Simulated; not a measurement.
ZnIn2S4 (Fd-3m), computed twice by G0W0.

```cif
data_structure
_symmetry_space_group_name_H-M 'P 1'
_symmetry_Int_Tables_number 1
_cell_length_a 7.4883
_cell_length_b 7.4883
_cell_length_c 7.4883
_cell_angle_alpha 60.000
_cell_angle_beta 60.000
_cell_angle_gamma 60.000
_cell_volume 296.91
loop_
_atom_site_label
_atom_site_type_symbol
_atom_site_fract_x
_atom_site_fract_y
_atom_site_fract_z
_atom_site_occupancy
Zn1 Zn 0.50000 0.50000 0.50000 1
Zn2 Zn 0.75000 0.75000 0.75000 1
In3 In 0.12500 0.12500 0.12500 1
In4 In 0.62500 0.12500 0.12500 1
In5 In 0.12500 0.12500 0.62500 1
In6 In 0.12500 0.62500 0.12500 1
S7 S 0.37104 0.37104 0.37104 1
S8 S 0.36311 0.87896 0.87896 1
S9 S 0.37104 0.37104 0.88689 1
S10 S 0.87896 0.36311 0.87896 1
S11 S 0.88689 0.37104 0.37104 1
S12 S 0.87896 0.87896 0.87896 1
S13 S 0.37104 0.88689 0.37104 1
S14 S 0.87896 0.87896 0.36311 1
```

Geometry: measured cell, ions relaxed with LDA. The runs that relaxed it are not among those shown. PAW set soft_2, made with PBE.

The first (start LDA, 2×2×2 mesh, 999 empty bands, screening to 130 eV; 1 × NVIDIA H100 80GB HBM3 (shared by 6 runs) with 3 threads of AMD EPYC 7R13 (Zen 3), shared host) gave, on its mesh: starting gap 1.12 eV, G0W0 gap 2.13 eV, RPA ε∞ (mean) 13.05, 17 s.

The second gave: starting gap 1.12 eV, G0W0 gap 2.16 eV, RPA ε∞ (mean) 13.29, 12 s.

Question: What was changed in the input? Choose among start, files, mesh, bands and cutoff, frequency model or another key.

Changed: empty bands from 999 to 164 and screening cutoff (eV) from 130.0 to 39. The starting gap stayed, which rules out the functional and points to the GW step. Other changes could give like numbers; this is the one that was made.

Limits: not at the basis limit; no spin-orbit coupling; coarse k mesh.

[Paths, hosts, dates, memory and timing lines, banners, echoed tables and standing remarks are left out of the program output.]

[Logs are printed without paths, hosts, clocks, repeated set-up lines and the standing remarks that a program may print on its own settings, such as how far it seeks lower states.]

[Runs of the session that timed out or met a known fault of the program may be left out.]

[Cells called generated may have been cut or substituted from an entry of the Crystallography Open Database or the Materials Project.]

[Hosts, paths, dates, database ids (printed as entryN), source tags and the programs' standing remarks are cut or masked in the printed files.]
